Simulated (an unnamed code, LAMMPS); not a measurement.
# Settings and their price: liquid HfO2 at 3173 K (135 atoms)

Density of this cell: 8.15 g/cm³. The cell holds 135 atoms: 45 Hf and 90 O. Cell: a = 12.448 Å, b = 12.448 Å, c = 12.448 Å, α = 90.0°, β = 90.0°, γ = 90.0°. 135 atoms (45 Zr, 90 O) placed at random at 4.77 g/cm³, melted at 4500 K for 20 ps at fixed volume with the Morse and Coulomb pair potential with partial charges (Pedone, Malavasi, Menziani, Cormack and Segre, J. Phys. Chem. B 110, 11780 (2006)). Snapshot at the end of a hold of 20 ps at 3173 K and fixed volume. Then Zr was replaced by Hf (the potential has no terms for the new elements, so the cell is a start for a DFT relaxation). The volume was set by a measured density of the final compound.

Geometry: as in the input.

Reference run: Kohn-Sham DFT, PBE, PAW (set soft_2), plane waves (unnamed code), cutoff 420 eV, Γ point, gaussian smearing of 0.025 eV.

| Property | Result |
| --- | --- |
| r.m.s. force component | 1.722 eV/Å |
| SCF cycles | 13 |
| time | 57 s on 8 threads of Arm Neoverse V1, shared host |

Variants, in no order:
A. exchange-correlation on the plain grid
B. truncated density matrix
C. looser SCF threshold

Q: Order the variants from the smallest to the largest r.m.s. change of the forces.

A, C, B.

```tsv
variant	Δ force, r.m.s. (meV/Å)	share of r.m.s. force (%)
A. exchange-correlation on the plain grid	0.144	0.0083
C. looser SCF threshold	0.323	0.0187
B. truncated density matrix	4.46	0.259
```

[Logs are printed without paths, hosts, clocks, repeated set-up lines and the standing remarks that a program may print on its own settings, such as how far it seeks lower states.]

[Hosts, paths, dates, database ids (printed as entryN), source tags and the programs' standing remarks are cut or masked in the printed files.]
